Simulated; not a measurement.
## BP (F-43m): energy less the reference against volume, fitted and tested on a withheld row

System: BP (F-43m), 1 B and 1 P in the cell. From the study “BP (F-43m): zone-centre modes under pressure”.

Method: DFT PBE, scalar-relativistic, plane waves, PAW; PAW set soft_1. Settings shared by all rows: cutoff 420 eV. Only the zone centre was solved, so an instability at another wavevector cannot show here.

Each row is one cell with its response, relaxed at fixed volume as far as symmetry leaves anything free; energies are extrapolated to zero smearing, and E0 is that at rest; shape and atoms are relaxed in each cell where symmetry leaves them free.

Results; the value marked ? is withheld:

| volume (Å³/atom) | energy less the reference (meV/atom) |
| --- | --- |
| 10.585 | ? |
| 10.82 | 43.52 |
| 11.055 | 23.67 |
| 11.29 | 10.18 |
| 11.525 | 2.47 |
| 11.643 | 0.62 |
| 11.761 | 0.00 |
| 11.996 | 2.29 |
| 12.231 | 8.91 |
| 12.466 | 19.46 |

Fit the rows given and predict the energy less the reference at volume = 10.585 Å³/atom.

**Law.** Energy against volume follows the Birch–Murnaghan form, which is a polynomial in the Eulerian strain: third order, a cubic in t = (V/11.643)^(−2/3) − 1. In symbols, E = c0 + c1 t + c2 t² + c3 t³, with energy less the reference in meV/atom.

**Fit.** Least squares on 9 rows gives c0 = 0.60654, c1 = 181.711, c2 = 13540.3 and c3 = -1252.87.

| volume (Å³/atom) | t | computed | fit | computed − fit |
| --- | --- | --- | --- | --- |
| 10.82 | 0.050087 | 43.52 | 43.518 | 0.002 |
| 11.055 | 0.035152 | 23.67 | 23.671 | -0.001 |
| 11.29 | 0.020737 | 10.18 | 10.186 | -0.006 |
| 11.525 | 0.0068141 | 2.47 | 2.473 | -0.003 |
| 11.643 | 0 | 0.62 | 0.607 | 0.013 |
| 11.761 | -0.0067 | 0.00 | -0.003 | 0.003 |
| 11.996 | -0.019715 | 2.29 | 2.297 | -0.007 |
| 12.231 | -0.032312 | 8.91 | 8.914 | -0.004 |
| 12.466 | -0.044512 | 19.46 | 19.456 | 0.004 |

The slope vanishes at t = -0.006704, so the minimum lies at V = 11.643 × (1 + t)^(−3/2) = 11.76 Å³/atom. There B = V d²E/dV² = (4/9)(1 + t)² (d²E/dt²) / V = 162 GPa.

**Prediction.** At volume = 10.585 Å³/atom, t = 0.065572, so the law predicts 70.387 meV/atom. The computed value is 70.37 meV/atom, 0.017 below the prediction. The row lies beyond the fitted rows, so this is an extrapolation. The miss is 2.9 times the rms residual of the fit, 0.006.

Measured cost of this study's runs, whether or not they are used above (PBE, BP, 2 atoms, cutoff 420 eV), all on 4 threads of AMD EPYC 7B13 (Zen 3), shared host:

| run | k-mesh | runs | wall time |
| --- | --- | --- | --- |
| cell relaxation | 10×10×10 | 1 | 1.5 s |
| cell relaxation | 12×12×12 | 1 | 1.1 s |
| DFPT phonons and Raman tensors | 12×12×12 | 1 | 25 s |
| SCF | 12×12×12 | 9 | 0.49 to 0.55 s each |
| DFPT phonons | 12×12×12 | 9 | 8.4 to 9 s each |

[Hosts, paths, dates, database ids (printed as entryN), source tags and the programs' standing remarks are cut or masked in the printed files.]
